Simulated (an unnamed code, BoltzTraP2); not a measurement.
# Band extrema and thermoelectric coefficients of H

Wanted: the gap, valleys, effective masses and constant-relaxation-time transport of H.

Program: the unnamed code. Level of theory: DFT PBEsol, scalar-relativistic, plane waves, PAW. Results are calculated unless marked as measured.

## Step 1: Starting point

It takes space group I4/mmm (No. 139, tetragonal). The conventional cell has a = 3.383 Å, b = 3.383 Å, c = 4.117 Å, α = 90.00°, β = 90.00°, γ = 90.00°. Nearest to H lie 1 H at 0.74 Å.

As a file:

```cif
data_structure
_symmetry_space_group_name_H-M 'P 1'
_symmetry_Int_Tables_number 1
_cell_length_a 3.1559
_cell_length_b 3.1559
_cell_length_c 3.1559
_cell_angle_alpha 115.178
_cell_angle_beta 115.178
_cell_angle_gamma 98.576
_cell_volume 23.56
loop_
_atom_site_label
_atom_site_type_symbol
_atom_site_fract_x
_atom_site_fract_y
_atom_site_fract_z
_atom_site_occupancy
H1 H 0.90986 0.90986 0.00000 1
H2 H 0.09014 0.09014 0.00000 1
```

## Step 2: A first look on a coarse mesh

A cheap first run: it tells metal from semiconductor and sets the mesh and the occupations of what follows.

Contents of input.yaml:

```yaml
crystal:
  lattice:
    - [-1.691534, 1.691534, 2.058474]
    - [1.691534, -1.691534, 2.058474]
    - [1.691534, 1.691534, -2.058474]
  atoms:
    - { symbol: H, position: [0.909862, 0.909862, 0.0] }
    - { symbol: H, position: [0.090138, 0.090138, 0.0] }
kpoints:
  mp_grid: { grid: [8, 8, 8] }
hamiltonian:
  xc: pbesol
scf:
  occupations: { method: gaussian, width: 0.1 }
output:
  forces: true
  stress: true
  eigenvalues: true
```

Launch:

```console
$ dft run input.yaml --threads 2 --pin off --max-ram 5120MiB --backend cpu --events-out ev --progress --plain --runs-dir out
```

Numbers of over 12 decimals in the logs are rounded to 6 here.

Output:

```text
Engine: dft, aarch64-unknown-linux-gnu
Pseudopotentials: kind: paw
Pseudopotential: H, paw, valence charge 1, recommended cutoff 420 eV (normal), H.paw
Functional definition: PBEsol
  exchange = pbesol_x
  correlation = pbesol_c
Crystal: 2 atoms, lattice volume = 23.560 Å³
Basis set: ecut = 420 eV, 467 PW (Γ), exchange–correlation on 48×48×48 points (8 copies of the dense FFT grid, shifted against one another)
Bands: 5, of which v1, the nominal top of the filled ones, is band 1 counted from 1 (0 counted from 0)
Symmetry: 16 space group operations
Space group: I4/mmm (ITA 139), of the structure as read, at distance tolerance 2.9e-5 Å
k-points: 59 of 512
Non-local potential: H, projectors of the file, l = 0: 2, l = 1: 1
PAW form: soft (Blöchl's): semilocal exchange-correlation on the pseudo side does not see the compensation charge
PAW one-centre angular grid: H, 110 points (default); XC on 64 Gauss nodes
Initial density: superposition of atomic densities (neutral atoms: chi_scale 0, normalization atom), corrected by the library's trained network
Initial wavefunctions: pseudopotential atomic-orbital guess
Functional: x = pbesol(κ = 0.804, μ = 0.123457), c = pbesol(β = 0.046)
SCF iter   1: F=—  HF=-31.225985 eV  |F-HF|=—  |Δ(HF+E_count)|=         —  Δρ=3.25e-3  dr2=1.64e-3  ethr=1.77e-3  ⟨swp⟩=3.5  Hψ=2587  notcnv=0
preconditioner: auto → none  [insulator: Δε(μ)=8.693 eV  Ē_g=16.618 eV  σ=0.100 eV  W_gap=1.00  n_scr=0 (ndim 8)  ℏωp=10.8 eV  f_vac=0.000  D(μ)=0.00/eV (n_scr^D=0)  ε∞_Penn≈1.4]
SCF iter   2: F=—  HF=-31.225971 eV  |F-HF|=—  |Δ(HF+E_count)|=   1.42e-5  Δρ=1.19e-3  dr2=2.02e-4  ethr=8.21e-5  ⟨swp⟩=1.0  Hψ=767  notcnv=0
SCF iter   3: F=—  HF=-31.226079 eV  |F-HF|=—  |Δ(HF+E_count)|=   1.08e-4  Δρ=9.62e-5  dr2=6.53e-7  ethr=1.01e-5  ⟨swp⟩=2.0  Hψ=354  notcnv=0
SCF iter   4: F=—  HF=-31.226086 eV  |F-HF|=—  |Δ(HF+E_count)|=   6.20e-6  Δρ=1.01e-5  dr2=1.47e-8  ethr=3.27e-8  ⟨swp⟩=2.0  Hψ=354  notcnv=0
iter 5 did not close the SCF: its close was put off for the readings that it lacked (scf_convergence_deferred on its scf_iter line)
SCF iter   5: F=-31.226086 eV  HF=-31.226086 eV  |F-HF|=2.78e-10  |Δ(HF+E_count)|=   1.64e-8  Δρ=3.50e-7  dr2=2.98e-11  ethr=7.37e-10  ⟨swp⟩=2.0  Hψ=354  notcnv=0
SCF iter   6: F=-31.226086 eV  HF=-31.226086 eV  |F-HF|=1.24e-13  |Δ(HF+E_count)|=  3.02e-10  Δρ=7.31e-8  dr2=7.15e-13  ethr=1.49e-12  ⟨swp⟩=1.0  Hψ=767  notcnv=0
SCF 1 converged in 6 iterations: F = -31.226086 eV  dr2 = 7.15e-13
  greatest PAW one-centre occupation: 0.372 electrons in one spin orbital (limit 2), on the H atom at site 1 (counted from 0), in its partial waves of l = 0
SCF converged after 6 iterations
Free energy (F): -31.226086 eV
Harris-Foulkes:  -31.226086 eV  (|F-HF|=1.24e-13)
Internal energy: -31.226086 eV  (E = F + TS)
E sigma→0 (E₀):  -31.226086 eV
Fermi energy:    -3.414289 eV
--- Per-component energies (eV) ---
  E_band       = -17.402355
  E_kinetic    = 26.671916
  E_local      = -44.367267  (includes V_loc(G=0)·N_el)
  E_nonlocal   = 3.336414
  E_hartree    = 10.235056
  E_xc         = -17.097019
  E_vxc        = -22.154982  (∫ρ·V_xc dr)
  E_paw        = -1.074503  (= ΣΔE_a)
  E_vpaw       = -1.356059  (= ΣTr[D̂ρ^β])
  E_aug_tail   = -0.002493  (compensation charges beyond the density's cutoff)
  E_ewald      = -8.928190
  E_smearing   = -0.000000  (= −TS)
  E_closure    = 0.000000  (closes the sum)
  Σ components = -31.226086   (vs F -31.226086, Δ=0.00e0)
--- Forces (eV/Å), atoms counted from 1 ---
  atom   1  H      0.00000000     0.00000000    -0.60241208
  atom   2  H      0.00000000    -0.00000000     0.60241208
  max |Σ_I F_I| component: 1.08e-19 eV/Å
--- Stress (GPa, compression-positive) ---
        0.114973       0.000000       0.000000
        0.000000       0.114973      -0.000000
       -0.000000      -0.000000       3.206084
  P = ⅓ Tr σ = 1.1453 GPa (11.453 kbar)
--- Band table (eV; the first three rows and the last of 59) ---
  k-point 0: bands = ["-10.2159", "5.6875", "9.2519", "15.5664", "15.5664"]
  k-point 1: bands = ["-9.9949", "5.1589", "8.5811", "14.2463", "15.5497"]
  k-point 2: bands = ["-9.4089", "4.0771", "7.3901", "11.9949", "12.5322"]
  k-point 58: bands = ["-7.7882", "2.2204", "7.5637", "8.1783", "8.1783"]
```

The job ended after 1.1 s (2 threads of Arm Neoverse N1, shared host; peak memory 0.23 GiB; 1.5 s of CPU time).

Reading the cycles: dr2 is the Hartree energy of the density residual (eV), the measure of convergence; HF is the Harris–Foulkes estimate of the energy, which meets the free energy F at convergence.

This step gave:

* free energy: -31.23 eV
* pressure: 1.145 GPa
* energy per atom: -15.61 eV
* volume per atom: 11.78 Å³
* VBM k: -0.5, -0.5, -0.5
* CBM k: 0, -0.5, 0
* gap on the ground-state mesh: 8.749 eV
* direct gap on the ground-state mesh: 9.577 eV

Force by atom:

```tsv
atom	x (eV/Å)	y (eV/Å)	z (eV/Å)	size
H1	0.000	0.000	-0.602	0.602
H2	0.000	0.000	0.602	0.602
```

The cell starts compressed (1.1 GPa), and the mesh shows a gap of 8.75 eV.

## Step 3: Rough relaxation

The start is far from rest, so a rough relaxation on the coarse mesh comes first.

Changes to input.yaml since step 2:

```diff
@@ -18 +18,6 @@
   eigenvalues: true
+relax:
+  adjacent_minimum: "off"
+  f_tol: 0.05
+  max_steps: 80
+  cell: { stress_tol: 0.5 }
```

Output:

```text
[...]
Crystal: 2 atoms, lattice volume = 23.560 Å³
Basis set: ecut = 420 eV, 467 PW (Γ), exchange–correlation on 48×48×48 points (8 copies of the dense FFT grid, shifted against one another)
Bands: 5, of which v1, the nominal top of the filled ones, is band 1 counted from 1 (0 counted from 0)
Symmetry: 16 space group operations
[...]
k-points: 59 of 512
[...]
SCF iter   1: F=—  HF=-31.225985 eV  |F-HF|=—  |Δ(HF+E_count)|=         —  Δρ=3.25e-3  dr2=1.64e-3  ethr=1.77e-3  ⟨swp⟩=3.5  Hψ=2587  notcnv=0
[...]
SCF iter   6: F=-31.226086 eV  HF=-31.226086 eV  |F-HF|=1.24e-13  |Δ(HF+E_count)|=  3.02e-10  Δρ=7.31e-8  dr2=7.15e-13  ethr=1.49e-12  ⟨swp⟩=1.0  Hψ=767  notcnv=0
SCF 1 converged in 6 iterations: F = -31.226086 eV  dr2 = 7.15e-13
[...]
relax step   1: F+E_penalty+E_count = -31.22608553 eV  Δ(F+E_penalty+E_count) = +0.000e0 eV  max|allowed force component| = 6.024e-1 eV/Å  Δτ_max = 0.0000 Å  P = +1.145 GPa  Ω = 23.560 Å³  (6 SCF iters, accepted)
Crystal: 2 atoms, lattice volume = 23.728 Å³
Basis set: ecut = 420 eV, 471 PW (Γ), exchange–correlation on 48×48×48 points (8 copies of the dense FFT grid, shifted against one another)
[...]
iter 1 solved again at ethr=6.68e-5 eV; its pass at ethr=3.10e-3 eV (dr2=1.34e-3 eV) is discarded
[...]
SCF iter   4: F=-31.231117 eV  HF=-31.231117 eV  |F-HF|=6.36e-9  |Δ(HF+E_count)|=   3.54e-7  Δρ=1.28e-5  dr2=1.92e-8  ethr=1.00e-8  ⟨swp⟩=4.9  Hψ=1529  notcnv=0
SCF 2 converged in 4 iterations: F = -31.231117 eV  dr2 = 1.92e-8
[...]
relax step   2: F+E_penalty+E_count = -31.23111654 eV  Δ(F+E_penalty+E_count) = -5.031e-3 eV  max|allowed force component| = 4.380e-2 eV/Å  Δτ_max = 0.0068 Å  P = +0.189 GPa  Ω = 23.728 Å³  energy of the carried Pulay correction = -1.828e-4 eV  (4 SCF iters, dr2 threshold 2.00e-7 eV, accepted)
[...]
SCF iter   3: F=-31.231307 eV  HF=-31.231306 eV  |F-HF|=3.03e-7  |Δ(HF+E_count)|=   5.40e-5  Δρ=4.54e-6  dr2=2.92e-10  ethr=1.00e-10  ⟨swp⟩=2.2  Hψ=836  notcnv=0
SCF 3 converged in 3 iterations: F = -31.231307 eV  dr2 = 2.92e-10
relax step   3: F+E_penalty+E_count = -31.23130669 eV  Δ(F+E_penalty+E_count) = -1.901e-4 eV  max|allowed force component| = 4.362e-2 eV/Å  Δτ_max = 0.0000 Å  P = +0.195 GPa  Ω = 23.728 Å³  stress off target by 3.78e-1 GPa  SCF on the basis re-selected at this cell (its energy is not comparable with the rows above)  (3 SCF iters)
basis re-selected at this cell: Δ(F+E_penalty+E_count) = -1.901e-4 eV, ΔP = +0.006 GPa vs the last step (what re-selecting the basis moved, of the pressure what is left beyond the Pulay correction that the steps carried, after the strain that the cell walked since its last selection, with what the two solves' SCF thresholds leave and, on support functions, any second-order correction that the steps lacked; it is no m [...]
SCF converged after 3 iterations
Free energy (F): -31.231307 eV
[...]
Internal energy: -31.231307 eV  (E = F + TS)
E sigma→0 (E₀):  -31.231307 eV
Fermi energy:    -3.407920 eV
[...]
--- Forces (eV/Å), atoms counted from 1 ---
  atom   1  H     -0.00000000     0.00000000    -0.04362393
  atom   2  H     -0.00000000     0.00000000     0.04362393
  max |Σ_I F_I| component: 1.39e-17 eV/Å
--- Stress (GPa, compression-positive) ---
        0.103216       0.000000      -0.000000
        0.000000       0.103216      -0.000000
        0.000000      -0.000000       0.377880
  P = ⅓ Tr σ = 0.1948 GPa (1.948 kbar)
--- Band table (eV; the first three rows and the last of 59) ---
[...]
--- Relaxed structure (2 steps of the walk, 2 accepted, 1 SCFs on fresh bases) ---
  F+E_penalty+E_count = -31.23130669 eV   max|allowed force component| = 4.362e-2 eV/Å   (the final SCF, on the basis selected at the relaxed cell)
  cell:  # Å, volume = 23.7281 Å³
    - [-1.694851, 1.694851, 2.065094]
    - [1.694851, -1.694851, 2.065094]
    - [1.694851, 1.694851, -2.065094]
  atoms:
    - { symbol: H, position: [0.908220, 0.908220, 0] }
    - { symbol: H, position: [0.091780, 0.091780, 0] }
```

Elapsed: 1.7 s, on 2 threads; peak memory 0.25 GiB.

The steps of the relaxation:

```tsv
step	energy less that of the first step (eV)	largest force component (eV/Å)	pressure (GPa)	volume (Å³)
1	0.0000	0.6024	1.15	23.56
2	-0.0050	0.0438	0.19	23.73
3*	-0.0052	0.0436	0.19	23.73
```

Relaxation steps marked * repeat the geometry before them on a plane-wave basis chosen anew for their cell, so energy and pressure can jump there.

Forces are held to the 16 operations that the run works with; a distortion that breaks them can't arise in this run.

```tsv
conventional cell, symmetrised	before	after	change
a (Å)	3.383	3.390	+0.2 %
b (Å)	3.383	3.390	+0.2 %
c (Å)	4.117	4.130	+0.3 %
volume (Å³/atom)	11.78	11.86	+0.7 %
```

Final coordinates:

```
H
1.0
    -1.69485    1.69485    2.06509
     1.69485   -1.69485    2.06509
     1.69485    1.69485   -2.06509
H
2
Direct
  0.90822 0.90822 0.00000
  0.09178 0.09178 0.00000
```

Numbers from this step:

```yaml
pressure: 0.1948 GPa
energy_per_atom: -15.62 eV
volume_per_atom: 11.86 Å³
gap_on_the_ground_state_mesh: 8.587 eV
direct_gap_on_the_ground_state_mesh: 9.425 eV
```

The relaxation ends with a largest force component of 0.044 eV/Å and a pressure of 0.19 GPa.

## Step 4: Relaxing the structure

Gaps and masses hang on the geometry, which is therefore relaxed at this level first.

Contents of input.yaml:

```yaml
crystal:
  lattice:
    - [-1.6948505286, 1.6948505286, 2.0650943922]
    - [1.6948505286, -1.6948505286, 2.0650943922]
    - [1.6948505286, 1.6948505286, -2.0650943922]
  atoms:
    - { symbol: H, position: [0.9082202194, 0.9082202194, 0.0] }
    - { symbol: H, position: [0.0917797806, 0.0917797806, 0.0] }
kpoints:
  mp_grid: { grid: [10, 10, 10] }
hamiltonian:
  xc: pbesol
scf:
  occupations: { method: gaussian, width: 0.02 }
output:
  forces: true
  stress: true
  eigenvalues: true
relax:
  adjacent_minimum: "off"
  f_tol: 0.005
  max_steps: 80
  cell: { stress_tol: 0.05 }
```

Output:

```text
[...]
Crystal: 2 atoms, lattice volume = 23.728 Å³
Basis set: ecut = 420 eV, 471 PW (Γ), exchange–correlation on 48×48×48 points (8 copies of the dense FFT grid, shifted against one another)
Bands: 5, of which v1, the nominal top of the filled ones, is band 1 counted from 1 (0 counted from 0)
Symmetry: 16 space group operations
[...]
k-points: 102 of 1000
[...]
P = ⅓ Tr σ = 0.0235 GPa (0.235 kbar)
--- Band table (eV; the first three rows and the last of 102) ---
[...]
--- Relaxed structure (9 steps of the walk, 9 accepted, 2 SCFs on fresh bases) ---
[...]
cell:  # Å, volume = 26.9034 Å³
    - [-1.753863, 1.753863, 2.186534]
    - [1.753863, -1.753863, 2.186534]
    - [1.753863, 1.753863, -2.186534]
  atoms:
    - { symbol: H, position: [0.913180, 0.913180, 0] }
    - { symbol: H, position: [0.086820, 0.086820, 0] }
[key lines of the parts left out:]
SCF converged after 5 iterations
Free energy (F): -31.232737 eV
Fermi energy:    -3.650080 eV
```

Run time: 9.6 s. Hardware: 2 threads; peak memory 0.27 GiB.

Step by step:

```tsv
step	energy less that of the first step (eV)	largest force component (eV/Å)	pressure (GPa)	volume (Å³)
1	0.0000	0.0436	0.19	23.73
2	0.0000	0.0017	0.11	23.88
3	0.0003	0.0465	-0.01	24.43
4	0.0008	0.0427	-0.05	25.12
5	0.0011	0.0134	-0.02	25.40
6	0.0011	0.0025	-0.01	25.39
7*	-0.0010	0.0025	0.06	25.39
8	-0.0006	0.0006	0.04	25.96
9	0.0003	0.0106	0.02	26.89
10	0.0003	0.0018	0.00	26.90
11*	-0.0014	0.0016	0.02	26.90
```

Relaxation steps marked * repeat the geometry before them on a plane-wave basis chosen anew for their cell, so energy and pressure can jump there.

The run keeps the 16 symmetry operations that it works with, so distortions that break them were not tested.

```tsv
conventional cell, symmetrised	before	after	change
a (Å)	3.390	3.508	+3.5 %
b (Å)	3.390	3.508	+3.5 %
c (Å)	4.130	4.373	+5.9 %
volume (Å³/atom)	11.86	13.45	+13.4 %
```

The atoms that moved most (Å, as changes of fractional coordinates times the final cell):

```tsv
atom	dx	dy	dz	length
H1	0.000	0.000	0.022	0.022
H2	0.000	0.000	-0.022	0.022
```

The relaxed structure:

```xyz
2
Lattice="-1.7539 1.7539 2.1865 1.7539 -1.7539 2.1865 1.7539 1.7539 -2.1865" Properties=species:S:1:pos:R:3 pbc="T T T"
H     0.0000    0.0000    3.9934
H     0.0000    0.0000    0.3797
```

Numbers from this step:

| Quantity | Value |
| --- | --- |
| pressure | 0.02352 GPa |
| volume per atom | 13.45 Å³ |
| gap on the ground-state mesh | 8.866 eV |
| direct gap on the ground-state mesh | 9.517 eV |

The relaxation ends with a largest force component of 0.0016 eV/Å and a pressure of 0.02 GPa.

## Step 5: Relaxing the structure

This relaxation starts from the cell in which the run before ended, with a plane-wave basis chosen for that cell.

input.yaml, the sections that differ from step 4:

```yaml
crystal:
  lattice:
    - [-1.7538629725, 1.7538629725, 2.1865341731]
    - [1.7538629725, -1.7538629725, 2.1865341731]
    - [1.7538629725, 1.7538629725, -2.1865341731]
  atoms:
    - { symbol: H, position: [0.9131797511, 0.9131797511, 0.0] }
    - { symbol: H, position: [0.0868202489, 0.0868202489, 0.0] }
output:
  forces: true
  stress: true
  eigenvalues: true
  write_density: true
  write_potential: true
  elf: true
  volumetric_format: npy
# kpoints, hamiltonian, scf, relax: as in step 4
```

Output:

```text
[...]
Crystal: 2 atoms, lattice volume = 26.903 Å³
Basis set: ecut = 420 eV, 527 PW (Γ), exchange–correlation on 48×48×48 points (8 copies of the dense FFT grid, shifted against one another)
Bands: 5, of which v1, the nominal top of the filled ones, is band 1 counted from 1 (0 counted from 0)
Symmetry: 16 space group operations
[...]
k-points: 102 of 1000
[...]
--- Band table (eV; the first three rows and the last of 102) ---
[...]
--- Relaxed structure (1 steps of the walk, 1 accepted, 1 SCFs on fresh bases) ---
[...]
cell:  # Å, volume = 26.9034 Å³
    - [-1.7538629725, 1.7538629725, 2.1865341731]
    - [1.7538629725, -1.7538629725, 2.1865341731]
    - [1.7538629725, 1.7538629725, -2.1865341731]
  atoms:
    - { symbol: H, position: [0.913180, 0.913180, 0.0] }
    - { symbol: H, position: [0.0868202489, 0.0868202489, 0.0] }
[key lines of the parts left out:]
SCF converged after 2 iterations
Free energy (F): -31.232737 eV
Fermi energy:    -3.650081 eV
P = ⅓ Tr σ = 0.0235 GPa (0.235 kbar)
```

The job ended after 1.9 s (2 threads; peak memory 0.27 GiB).

Little changed from the start: no atom moved by 0.005 Å and no cell edge by 0.1 %.

This step gave:

| Property | Result |
| --- | --- |
| pressure | 0.02353 GPa |
| gap on the ground-state mesh | 8.865 eV |

## Step 6: Tight relaxation

The runs that follow take small differences, which need a base closer to rest than an ordinary relaxation gives.

input.yaml, the sections that differ from step 5:

```yaml
scf:
  occupations: { method: fixed }
output:
  forces: true
  stress: true
  eigenvalues: true
relax:
  adjacent_minimum: "off"
  f_tol: 0.001
  max_steps: 60
  cell: { stress_tol: 0.01 }
# crystal, kpoints, hamiltonian: as in step 5
```

Output:

```text
[...]
Crystal: 2 atoms, lattice volume = 26.903 Å³
Basis set: ecut = 420 eV, 527 PW (Γ), exchange–correlation on 48×48×48 points (8 copies of the dense FFT grid, shifted against one another)
Bands: 5, of which v1, the nominal top of the filled ones, is band 1 counted from 1 (0 counted from 0)
Symmetry: 16 space group operations
[...]
k-points: 102 of 1000
[...]
P = ⅓ Tr σ = 0.0031 GPa (0.031 kbar)
--- Band table (eV; the first three rows and the last of 102) ---
[...]
--- Relaxed structure (9 steps of the walk, 9 accepted, 3 SCFs on fresh bases) ---
[...]
cell:  # Å, volume = 28.3082 Å³
    - [-1.776972, 1.776972, 2.241254]
    - [1.776972, -1.776972, 2.241254]
    - [1.776972, 1.776972, -2.241254]
  atoms:
    - { symbol: H, position: [0.915314, 0.915314, 0] }
    - { symbol: H, position: [0.084686, 0.084686, 0] }
[key lines of the parts left out:]
SCF converged after 7 iterations
Free energy (F): -31.232857 eV
Fermi energy:    -8.226798 eV
```

The job ended after 11 s (2 threads; peak memory 0.26 GiB; 20 s of CPU time).

Step by step:

```tsv
step	energy less that of the first step (eV)	largest force component (eV/Å)	pressure (GPa)	volume (Å³)
1	0.0000	0.0016	0.02	26.90
2	0.0000	0.0001	0.02	26.94
3	0.0005	0.0043	0.01	27.45
4	0.0005	0.0003	0.00	27.45
5*	-0.0001	0.0004	0.02	27.45
6	0.0001	0.0001	0.01	27.61
7	0.0004	0.0015	0.00	27.97
8	0.0004	0.0000	0.00	27.97
9*	-0.0001	0.0000	0.01	27.97
10	0.0000	0.0000	0.01	28.05
11	0.0002	0.0006	0.00	28.31
12*	-0.0001	0.0008	0.00	28.31
```

Relaxation steps marked * repeat the geometry before them on a plane-wave basis chosen anew for their cell, so energy and pressure can jump there.

The run keeps the 16 symmetry operations that it works with, so distortions that break them were not tested.

```tsv
conventional cell, symmetrised	before	after	change
a (Å)	3.508	3.554	+1.3 %
b (Å)	3.508	3.554	+1.3 %
c (Å)	4.373	4.483	+2.5 %
volume (Å³/atom)	13.45	14.15	+5.2 %
```

Final coordinates:

```xyz
2
Lattice="-1.7770 1.7770 2.2413 1.7770 -1.7770 2.2413 1.7770 1.7770 -2.2413" Properties=species:S:1:pos:R:3 pbc="T T T"
H     0.0000    0.0000    4.1029
H     0.0000    0.0000    0.3796
```

Numbers from this step:

- pressure: 0.003119 GPa
- volume per atom: 14.15 Å³
- gap on the ground-state mesh: 8.973 eV
- direct gap on the ground-state mesh: 9.556 eV

The cell grew by 5.2 % in volume. From the first step to the last the energy fell by 0.000 eV, across changes of basis, and the largest move was 0.010 Å (H1 and 1 other atom alike).

(Continued in part 2 of 3.)

[Launcher and loader lines and one remark on files are left out of these logs.]

[Logs are printed without paths, hosts, clocks, repeated set-up lines and the standing remarks that a program may print on its own settings, such as how far it seeks lower states.]

[Hosts, paths, dates, database ids (printed as entryN), source tags and the programs' standing remarks are cut or masked in the printed files.]
